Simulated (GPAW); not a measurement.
Entries from a set of simulations; values are calculated unless marked as measured.

```
How SrO absorbs and reflects light
1.0
     0.00000    2.56630    2.56630
     2.56630    0.00000    2.56630
     2.56630    2.56630    0.00000
Sr O
1 1
Direct
  0.50000 0.50000 0.50000
  0.00000 0.00000 0.00000
# method: DFT, PBE, plane-wave PAW (GPAW data sets), scalar-relativistic, RPA, optical limit (and 1 further level or step)
# program: GPAW 26.7.0
# settings of one run: response mesh 12×12×12, line width 0.15 eV, local field cutoff 50 eV, cutoff 500 eV, RPA kernel
# cost: 2 runs, 27 s in all on 1 thread of Arm Neoverse V2, shared host (the runs of this entry)
# notes: The database entry behind the starting cell differs from later determinations by our own check (about 0.5 % short). In this version of GPAW the matrix elements of the optical limit are incomplete, which can lower ε − 1 by up to a tenth where first-row anions or d states rule, and shift it by more in d metals. Excitons and phonon-assisted transitions are missing; PBE gaps are as a rule too small, which pulls the onset down and ε∞ up. Distinct maxima of Im ε, read by a parabola through the highest points, lie at 6.00 eV (2.6), 7.61 eV (3.6), 8.02 eV (3.6) and 9.38 eV (4.9).
# electronic dielectric constant ε∞, mean over x, y and z (by symmetry where fewer were run) (RPA): 3.58
# main peak of Im epsilon, first axis: 9.38 eV
```

```
Optical response of BP
1.0
     0.00000    2.26900    2.26900
     2.26900    0.00000    2.26900
     2.26900    2.26900    0.00000
P B
1 1
Direct
  0.75000 0.75000 0.75000
  0.00000 0.00000 0.00000
# method: DFT, LDA, plane-wave PAW (GPAW data sets), scalar-relativistic, RPA, optical limit (and 1 further level or step)
# program: GPAW 26.7.0
# settings of one run: response mesh 13×13×13, line width 0.15 eV, local field cutoff 50 eV, cutoff 500 eV, RPA kernel
# cost: 2 runs, 29 s in all on 1 thread of Arm Neoverse V2, shared host (the runs of this entry)
# notes: Excitons and phonon-assisted transitions are missing; LDA gaps are as a rule too small, which pulls the onset down and ε∞ up. Distinct maxima of Im ε, read by a parabola through the highest points, lie at 5.69 eV (30), 6.54 eV (25) and 8.84 eV (6.5).
# electronic dielectric constant ε∞, mean over x, y and z (by symmetry where fewer were run) (RPA): 9.09
# main peak of Im epsilon, first axis: 5.69 eV
```

[Machine, clock and banner lines and Python warnings are left out of the logs.]

[Logs are printed without paths, hosts, clocks, repeated set-up lines and the standing remarks that a program may print on its own settings, such as how far it seeks lower states.]

[Hosts, paths, dates, database ids (printed as entryN), source tags and the programs' standing remarks are cut or masked in the printed files.]
